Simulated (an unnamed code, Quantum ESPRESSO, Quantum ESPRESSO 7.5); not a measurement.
**Al(100), 7 layers: vacuum level and surface dipole**

Wanted: work functions and the surface dipole of Al(100), 7 layers at several levels, with their cost.

Main program and level: Quantum ESPRESSO 7.5; plane-wave DFT, PBE, GBRV ultrasoft pseudopotentials (geometry and cross-check by the unnamed code with PAW datasets; geometry under PBE).

Experimental background.

For Al (clean (100) face), “Properties of real metallic surfaces: Effects of density functional semilocality and van der Waals nonlocality” (2017, arxiv:1702.08515) quotes earlier work: work function (clean (100) face) 4.32 eV.

### 1. The starting structure

The cell holds 7 atoms: 7 Al. Cell: a = 2.864 Å, b = 2.864 Å, c = 28.150 Å, α = 90.0°, β = 90.0°, γ = 90.0°. It derives from Al. Vacuum lies along c.

### 2. Geometry from the unnamed code

The geometry comes first, from a plane-wave PAW code, so that the later runs on this slab share one structure.

Input file input.yaml:

```yaml
crystal:
  lattice:
    - [2.8637824638, 0.0, 0.0]
    - [0.0, 2.8637824638, 0.0]
    - [0.0, 0.0, 28.15]
  atoms:
    - { symbol: Al, position: [0.0, 0.0, 0.2841918295] }
    - { symbol: Al, position: [0.5, 0.5, 0.3561278863] }
    - { symbol: Al, position: [0.0, 0.0, 0.4280639432] }
    - { symbol: Al, position: [0.5, 0.5, 0.5] }
    - { symbol: Al, position: [0.0, 0.0, 0.5719360568] }
    - { symbol: Al, position: [0.5, 0.5, 0.6438721137] }
    - { symbol: Al, position: [0.0, 0.0, 0.7158081705] }
kpoints:
  mp_grid: { grid: [8, 8, 1] }
hamiltonian:
  xc: pbe
scf:
  occupations: { method: fermi_dirac, width: 0.1 }
  convergence: { dr2_threshold: 1.0e-08 }
efield:
  axis: 3
  dipole_correction: true
  ramp_position: 0.97
  ramp_width: 0.04
relax:
  f_tol: 0.01
  constraints: [{ sites: [2, 3, 4] }]
output:
  write_potential: true
  write_density: true
  volumetric_format: npy
```

Command:

```bash
> dft run input.yaml --threads 2 --pin off --max-ram 4096MiB --backend cpu --events-out ev --progress --plain --runs-dir out
```

Numbers of over 12 decimals in the logs are rounded to 6 here.

Log:

```text
Engine: dft, aarch64-unknown-linux-gnu
Pseudopotentials: kind: paw
Pseudopotential: Al, paw, valence charge 3, recommended cutoff 420 eV (normal), Al.paw
Functional definition: PBE
  parameter kappa = 0.804
  parameter beta = 0.066725
  exchange = pbe_x(kappa = kappa, mu = beta*pi^2/3)
  correlation = pbe_c(beta = beta)
Crystal: 7 atoms, lattice volume = 230.865 Å³
Basis set: ecut = 420 eV, 4491 PW (Γ), exchange–correlation on 40×40×384 points (8 copies of the dense FFT grid, shifted against one another)
Bands: 18, of which v1, the nominal top of the filled ones, is band 11 counted from 1 (10 counted from 0)
Symmetry: 8 space group operations
k-points: 15 of 64
Non-local potential: Al, projectors of the file, l = 0: 2, l = 1: 2, l = 2: 1
PAW form: soft (Blöchl's): semilocal exchange-correlation on the pseudo side does not see the compensation charge
PAW one-centre angular grid: Al, 110 points (default); XC on 64 Gauss nodes
Initial density: superposition of atomic densities (neutral atoms: chi_scale 0, normalization atom), corrected by the library's trained network
Initial wavefunctions: pseudopotential atomic-orbital guess
Functional: x = pbe(κ = 0.804, μ = 0.219515), c = pbe(β = 0.066725)
SCF iter   1: F=—  HF=-3761.588229 eV  |F-HF|=—  |Δ(HF+E_count)|=         —  Δρ=2.03e-3  dr2=1.76e-1  ethr=1.77e-3  p=-0.000 e·Å  D=-2.84e-4 V/Å  ΔV_dip=0.01 eV  dr2_dipole=1.38e-4  V_vac-E_F(+/−)=4.16/4.15 eV  ⟨swp⟩=8.5  Hψ=1931  notcnv=0
efield: sawtooth ramp at fractional position 0.9700 (set: `efield.ramp_position`, or a place that a band, a saddle search or an elastic batch's reference lends), width 0.0400; the density the first Hamiltonian is built on has a dipole p = -0.000 e·Å; the dipole correction subtracts the counter field D = -2.84e-4 V/Å, which shifts the + side's vacuum level by +0.01 eV against the − side's; the planar-averaged density in the ramp window peaks in size at 4.6e-5 e/Å³
preconditioner: auto → LDOS  [metal: Δε(μ)=0.088 eV  Ē_g=6.668 eV  σ=0.100 eV  W_gap=0.21  n_scr=16 (ndim 8)  ℏωp=11.2 eV  f_vac=0.402  D(μ)=3.13/eV (n_scr^D=14)  β→1.0]
SCF iter   2: F=—  HF=-3761.576563 eV  |F-HF|=—  |Δ(HF+E_count)|=   1.17e-2  Δρ=8.55e-4  dr2=9.95e-3  ethr=8.39e-4  p=-0.000 e·Å  D=-1.16e-6 V/Å  ΔV_dip=0.00 eV  dr2_dipole=1.22e-7  V_vac-E_F(+/−)=4.27/4.27 eV  ⟨swp⟩=1.5  Hψ=414  notcnv=0  defer=4
SCF iter   3: F=—  HF=-3761.576133 eV  |F-HF|=—  |Δ(HF+E_count)|=   4.30e-4  Δρ=1.48e-4  dr2=3.68e-4  ethr=4.74e-5  p=-0.000 e·Å  D=-2.04e-6 V/Å  ΔV_dip=0.00 eV  dr2_dipole=2.89e-7  V_vac-E_F(+/−)=4.26/4.26 eV  ⟨swp⟩=2.1  Hψ=349  notcnv=0  defer=4
SCF iter   4: F=—  HF=-3761.576164 eV  |F-HF|=—  |Δ(HF+E_count)|=   3.12e-5  Δρ=4.16e-5  dr2=6.70e-6  ethr=1.75e-6  p=-0.000 e·Å  D=-9.01e-7 V/Å  ΔV_dip=0.00 eV  dr2_dipole=3.65e-10  V_vac-E_F(+/−)=4.25/4.25 eV  ⟨swp⟩=2.2  Hψ=424  notcnv=0  defer=4
SCF iter   5: F=—  HF=-3761.576511 eV  |F-HF|=—  |Δ(HF+E_count)|=   3.47e-4  Δρ=1.56e-5  dr2=2.26e-6  ethr=3.19e-8  p=0.000 e·Å  D=1.39e-6 V/Å  ΔV_dip=-0.00 eV  dr2_dipole=8.77e-9  V_vac-E_F(+/−)=4.24/4.24 eV  ⟨swp⟩=2.6  Hψ=519  notcnv=0  defer=3
SCF iter   6: F=—  HF=-3761.576511 eV  |F-HF|=—  |Δ(HF+E_count)|=   2.12e-8  Δρ=3.24e-6  dr2=3.44e-8  ethr=1.08e-8  p=0.000 e·Å  D=2.44e-8 V/Å  ΔV_dip=-0.00 eV  dr2_dipole=8.34e-11  V_vac-E_F(+/−)=4.24/4.24 eV  ⟨swp⟩=2.4  Hψ=396  notcnv=0  defer=3
SCF iter   7: F=-3761.576511 eV  HF=-3761.576511 eV  |F-HF|=2.00e-9  |Δ(HF+E_count)|=   7.41e-8  Δρ=8.66e-7  dr2=5.26e-9  ethr=4.76e-11  p=0.000 e·Å  D=3.31e-7 V/Å  ΔV_dip=-0.00 eV  dr2_dipole=4.34e-11  V_vac-E_F(+/−)=4.24/4.24 eV  ⟨swp⟩=9.8  Hψ=1806  notcnv=0
SCF 1 converged in 7 iterations: F = -3761.576511 eV  dr2 = 5.26e-9
  greatest PAW one-centre occupation: 0.480 electrons in one spin orbital (limit 2), on the Al atom at site 0 (counted from 0), in its partial waves of l = 0
relax step   1: F+E_penalty+E_count = -3761.57651100 eV  Δ(F+E_penalty+E_count) = +0.000e0 eV  max|allowed force component| = 2.472e-1 eV/Å  Δτ_max = 0.0000 Å  (7 SCF iters, accepted)
Initial density: handed on by an earlier stage of this run
Initial wavefunctions: those handed on with the density
iter 1 solved again at ethr=4.16e-4 eV; its pass at ethr=3.10e-3 eV (dr2=8.73e-2 eV) is discarded
SCF iter   1: F=—  HF=-3761.596695 eV  |F-HF|=—  |Δ(HF+E_count)|=         —  Δρ=1.83e-3  dr2=9.34e-2  ethr=4.16e-4  p=0.000 e·Å  D=3.48e-7 V/Å  ΔV_dip=-0.00 eV  dr2_dipole=4.97e-10  V_vac-E_F(+/−)=4.25/4.25 eV  ⟨swp⟩=1.3  Hψ=1311  notcnv=0  defer=5
efield: sawtooth ramp at fractional position 0.9700 (set: `efield.ramp_position`, or a place that a band, a saddle search or an elastic batch's reference lends), width 0.0400; the density the first Hamiltonian is built on has a dipole p = 0.000 e·Å; the dipole correction subtracts the counter field D = 3.48e-7 V/Å, which shifts the + side's vacuum level by -0.00 eV against the − side's; the planar-averaged density in the ramp window peaks in size at 3.2e-7 e/Å³
preconditioner: auto → LDOS  [metal: Δε(μ)=0.123 eV  Ē_g=6.692 eV  σ=0.100 eV  W_gap=0.29  n_scr=16 (ndim 8)  ℏωp=11.2 eV  f_vac=0.404  D(μ)=2.80/eV (n_scr^D=12)  β→1.0]
SCF iter   2: F=—  HF=-3761.588117 eV  |F-HF|=—  |Δ(HF+E_count)|=   8.58e-3  Δρ=7.79e-4  dr2=4.16e-3  ethr=4.16e-4  p=0.000 e·Å  D=8.99e-6 V/Å  ΔV_dip=-0.00 eV  dr2_dipole=8.86e-9  V_vac-E_F(+/−)=4.25/4.25 eV  ⟨swp⟩=2.2  Hψ=397  notcnv=0  defer=5
SCF iter   3: F=—  HF=-3761.587531 eV  |F-HF|=—  |Δ(HF+E_count)|=   5.86e-4  Δρ=2.39e-4  dr2=7.27e-4  ethr=1.98e-5  p=0.000 e·Å  D=4.25e-6 V/Å  ΔV_dip=-0.00 eV  dr2_dipole=3.23e-8  V_vac-E_F(+/−)=4.24/4.24 eV  ⟨swp⟩=2.5  Hψ=471  notcnv=0  defer=5
SCF iter   4: F=—  HF=-3761.587432 eV  |F-HF|=—  |Δ(HF+E_count)|=   9.89e-5  Δρ=8.40e-5  dr2=9.46e-5  ethr=3.46e-6  p=0.000 e·Å  D=8.55e-7 V/Å  ΔV_dip=-0.00 eV  dr2_dipole=1.12e-9  V_vac-E_F(+/−)=4.24/4.24 eV  ⟨swp⟩=2.0  Hψ=375  notcnv=0  defer=5
SCF iter   5: F=—  HF=-3761.587868 eV  |F-HF|=—  |Δ(HF+E_count)|=   4.36e-4  Δρ=1.29e-5  dr2=2.61e-6  ethr=4.51e-7  p=0.000 e·Å  D=2.24e-7 V/Å  ΔV_dip=-0.00 eV  dr2_dipole=2.28e-10  V_vac-E_F(+/−)=4.24/4.24 eV  ⟨swp⟩=2.2  Hψ=370  notcnv=0  defer=5
SCF iter   6: F=—  HF=-3761.587876 eV  |F-HF|=—  |Δ(HF+E_count)|=   7.55e-6  Δρ=1.64e-6  dr2=1.11e-8  ethr=1.24e-8  p=0.000 e·Å  D=2.20e-7 V/Å  ΔV_dip=-0.00 eV  dr2_dipole=1.08e-11  V_vac-E_F(+/−)=4.24/4.24 eV  ⟨swp⟩=2.4  Hψ=436  notcnv=0  defer=5
SCF iter   7: F=-3761.587876 eV  HF=-3761.587876 eV  |F-HF|=9.46e-10  |Δ(HF+E_count)|=   4.11e-8  Δρ=4.15e-7  dr2=2.25e-9  ethr=4.76e-11  p=0.000 e·Å  D=2.12e-7 V/Å  ΔV_dip=-0.00 eV  dr2_dipole=4.01e-12  V_vac-E_F(+/−)=4.24/4.24 eV  ⟨swp⟩=9.6  Hψ=1747  notcnv=0
SCF 2 converged in 7 iterations: F = -3761.587876 eV  dr2 = 2.25e-9
  greatest PAW one-centre occupation: 0.482 electrons in one spin orbital (limit 2), on the Al atom at site 6 (counted from 0), in its partial waves of l = 0
relax step   2: F+E_penalty+E_count = -3761.58787602 eV  Δ(F+E_penalty+E_count) = -1.137e-2 eV  max|allowed force component| = 7.131e-2 eV/Å  Δτ_max = 0.0803 Å  (7 SCF iters, accepted)
SCF iter   1: F=—  HF=-3761.590046 eV  |F-HF|=—  |Δ(HF+E_count)|=         —  Δρ=5.31e-4  dr2=6.79e-3  ethr=5.84e-4  p=0.000 e·Å  D=2.02e-7 V/Å  ΔV_dip=-0.00 eV  dr2_dipole=1.58e-11  V_vac-E_F(+/−)=4.24/4.24 eV  ⟨swp⟩=3.1  Hψ=762  notcnv=0  defer=5
efield: sawtooth ramp at fractional position 0.9700 (set: `efield.ramp_position`, or a place that a band, a saddle search or an elastic batch's reference lends), width 0.0400; the density the first Hamiltonian is built on has a dipole p = 0.000 e·Å; the dipole correction subtracts the counter field D = 2.02e-7 V/Å, which shifts the + side's vacuum level by -0.00 eV against the − side's; the planar-averaged density in the ramp window peaks in size at 2.1e-7 e/Å³
preconditioner: auto → LDOS  [metal: Δε(μ)=0.141 eV  Ē_g=6.666 eV  σ=0.100 eV  W_gap=0.33  n_scr=16 (ndim 8)  ℏωp=11.2 eV  f_vac=0.402  D(μ)=2.97/eV (n_scr^D=12)  β→1.0]
SCF iter   2: F=—  HF=-3761.589387 eV  |F-HF|=—  |Δ(HF+E_count)|=   6.60e-4  Δρ=1.57e-4  dr2=6.13e-4  ethr=3.23e-5  p=0.000 e·Å  D=9.37e-7 V/Å  ΔV_dip=-0.00 eV  dr2_dipole=1.86e-10  V_vac-E_F(+/−)=4.24/4.24 eV  ⟨swp⟩=1.9  Hψ=463  notcnv=0  defer=5
SCF iter   3: F=—  HF=-3761.589338 eV  |F-HF|=—  |Δ(HF+E_count)|=   4.83e-5  Δρ=5.97e-5  dr2=5.38e-5  ethr=2.92e-6  p=0.000 e·Å  D=1.31e-7 V/Å  ΔV_dip=-0.00 eV  dr2_dipole=8.98e-10  V_vac-E_F(+/−)=4.24/4.24 eV  ⟨swp⟩=1.8  Hψ=368  notcnv=0  defer=5
SCF iter   4: F=—  HF=-3761.589708 eV  |F-HF|=—  |Δ(HF+E_count)|=   3.70e-4  Δρ=9.13e-6  dr2=5.99e-7  ethr=2.56e-7  p=0.000 e·Å  D=2.45e-7 V/Å  ΔV_dip=-0.00 eV  dr2_dipole=1.13e-11  V_vac-E_F(+/−)=4.24/4.24 eV  ⟨swp⟩=1.3  Hψ=303  notcnv=0  defer=5
SCF iter   5: F=—  HF=-3761.589717 eV  |F-HF|=—  |Δ(HF+E_count)|=   8.86e-6  Δρ=4.13e-6  dr2=3.02e-7  ethr=2.85e-9  p=0.000 e·Å  D=2.00e-7 V/Å  ΔV_dip=-0.00 eV  dr2_dipole=5.40e-13  V_vac-E_F(+/−)=4.24/4.24 eV  ⟨swp⟩=2.3  Hψ=466  notcnv=0  defer=5
SCF iter   6: F=—  HF=-3761.589717 eV  |F-HF|=—  |Δ(HF+E_count)|=   1.07e-8  Δρ=1.46e-6  dr2=4.13e-8  ethr=1.44e-9  p=0.000 e·Å  D=2.05e-7 V/Å  ΔV_dip=-0.00 eV  dr2_dipole=7.80e-13  V_vac-E_F(+/−)=4.24/4.24 eV  ⟨swp⟩=1.6  Hψ=316  notcnv=0  defer=5
SCF iter   7: F=-3761.589717 eV  HF=-3761.589717 eV  |F-HF|=9.67e-10  |Δ(HF+E_count)|=   2.13e-9  Δρ=3.31e-7  dr2=1.33e-9  ethr=4.76e-11  p=0.000 e·Å  D=2.12e-7 V/Å  ΔV_dip=-0.00 eV  dr2_dipole=3.59e-17  V_vac-E_F(+/−)=4.24/4.24 eV  ⟨swp⟩=9.3  Hψ=1618  notcnv=0
SCF 3 converged in 7 iterations: F = -3761.589717 eV  dr2 = 1.33e-9
relax step   3: F+E_penalty+E_count = -3761.58971694 eV  Δ(F+E_penalty+E_count) = -1.841e-3 eV  max|allowed force component| = 3.421e-3 eV/Å  Δτ_max = 0.0235 Å  (7 SCF iters, accepted)
NSCF: frozen V_eff on 15 k-points
the search or the solves at the SCF's close seem to have found levels that the self-consistency loop had missed (the run counts 1). By its estimate they hold under 1e-12 electrons; where the run keeps them, the occupations were computed again with them
SCF converged after 7 iterations
Free energy (F): -3761.589717 eV
Harris-Foulkes:  -3761.589717 eV  (|F-HF|=9.67e-10)
Internal energy: -3761.493707 eV  (E = F + TS)
E sigma→0 (E₀):  -3761.541712 eV
Entropy (-TS):   -0.096010 eV (-13.716 meV/atom)
Fermi energy:    1.872766 eV
Dipole field:    D = 0.000000 V/Å  (p = 0.000000 e·Å, saw-weighted, corrected)
Work function:   Φ+ = 4.2399 eV   Φ− = 4.2399 eV
Levels:          The Fermi level and band energies are counted from a zero that moves with the ramp; work functions are not
--- Per-component energies (eV) ---
  E_band       = -47.960767
  E_kinetic    = 154.200564
  E_local      = -5616.758971  (includes V_loc(G=0)·N_el)
  E_nonlocal   = 73.045551
  E_hartree    = 2782.875520
  E_xc         = -275.168638
  E_vxc        = -198.692969  (∫ρ·V_xc dr)
  E_paw        = -3271.186500  (= ΣΔE_a)
  E_vpaw       = -25.504750  (= ΣTr[D̂ρ^β])
  E_aug_tail   = -0.000015  (compensation charges beyond the density's cutoff)
  E_efield     = 0.000000  (sawtooth field / dipole correction)
  E_vefield    = -0.000001  (∫n·V_field dr)
  E_ewald      = 2391.498782
  E_smearing   = -0.096010  (= −TS)
  E_closure    = 0.000000  (closes the sum)
  Σ components = -3761.589717   (vs F -3761.589717, Δ=0.00e0)
--- Forces (eV/Å), atoms counted from 1 ---
  atom   1  Al    -0.00000000     0.00000000     0.00235380
  atom   2  Al    -0.00000000     0.00000000    -0.00342029
  atom   3  Al    -0.00000000     0.00000000    -0.01465875
  atom   4  Al     0.00000000     0.00000000     0.00000051
  atom   5  Al     0.00000000     0.00000000     0.01465802
  atom   6  Al     0.00000000     0.00000000     0.00342149
  atom   7  Al     0.00000000     0.00000000    -0.00235474
  max |Σ_I F_I| component: 5.20e-8 eV/Å
--- Band table (eV; the first three rows and the last of 15) ---
  k-point 0: bands = [... 7 lower, -0.3157, 2.2855, 4.1586, 5.4251, 6.2464, 6.4540, 7.2594, 7.5841, ... 3 higher]
  k-point 1: bands = [... 7 lower, -0.0554, 2.5356, 4.1037, 4.3157, 4.6766, 5.3654, 5.7172, 6.4078, ... 3 higher]
  k-point 2: bands = [... 7 lower, 0.7195, 0.7533, 1.2472, 2.0773, 3.1342, 3.3818, 4.4013, 5.2370, ... 3 higher]
  k-point 14: bands = [... 7 lower, 0.4377, 0.8862, 1.0003, 1.4547, 1.4547, 1.5762, 2.0716, 2.6751, ... 3 higher]
--- Relaxed structure (3 steps of the walk, 3 accepted, 0 SCFs on fresh bases) ---
  F+E_penalty+E_count = -3761.58971694 eV   max|allowed force component| = 3.421e-3 eV/Å
  atoms:
    - { symbol: Al, position: [0, 0.0, 0.284747] }
    - { symbol: Al, position: [0.5, 0.5, 0.358190] }
    - { symbol: Al, position: [0.0, 0.0, 0.4280639432] }
    - { symbol: Al, position: [0.5, 0.5, 0.500000] }
    - { symbol: Al, position: [0.0, 0.0, 0.5719360568] }
    - { symbol: Al, position: [0.5, 0.5, 0.641810] }
    - { symbol: Al, position: [0, 0.0, 0.715253] }
```

The job ended after 6.8 s (2 threads of Arm Neoverse V2, shared host; peak memory 0.38 GiB).

Step by step:

```tsv
step	energy less that of the first step (eV)	largest force component (eV/Å)
1	0.0000	0.2472
2	-0.0114	0.0713
3	-0.0132	0.0034
```

The atoms that moved most (Å):

```tsv
atom	dx	dy	dz	length
Al6	0.000	0.000	-0.058	0.058
Al2	0.000	0.000	0.058	0.058
Al1	0.000	0.000	0.016	0.016
Al7	0.000	0.000	-0.016	0.016
```

The relaxation lowers the energy by 2 meV an atom. Held were the atoms numbered 3, 4 and 5; the forces quoted are those on the free ones.

This step gave:

| Item | Value |
| --- | --- |
| free energy | -3761.5897 eV |
| energy at zero smearing | -3761.5417 eV |
| smearing term TS | 0.09601 eV |
| Fermi energy | 1.873 eV |
| symmetry operations | 8 |
| work function of the upper face | 4.240 eV |
| work function of the lower face | 4.240 eV |
| dipole along the normal | 2.80e-7 e·Å |

(Continued in part 2 of 5.)

[Logs are printed without paths, hosts, clocks, repeated set-up lines and the standing remarks that a program may print on its own settings, such as how far it seeks lower states.]

[Hosts, paths, dates, database ids (printed as entryN), source tags and the programs' standing remarks are cut or masked in the printed files.]

[Maps of the electrostatic potential energy from the unnamed code leave out the sawtooth potential of an applied field or a dipole correction, so their vacuum need not be flat; planar profiles and work functions include it.]
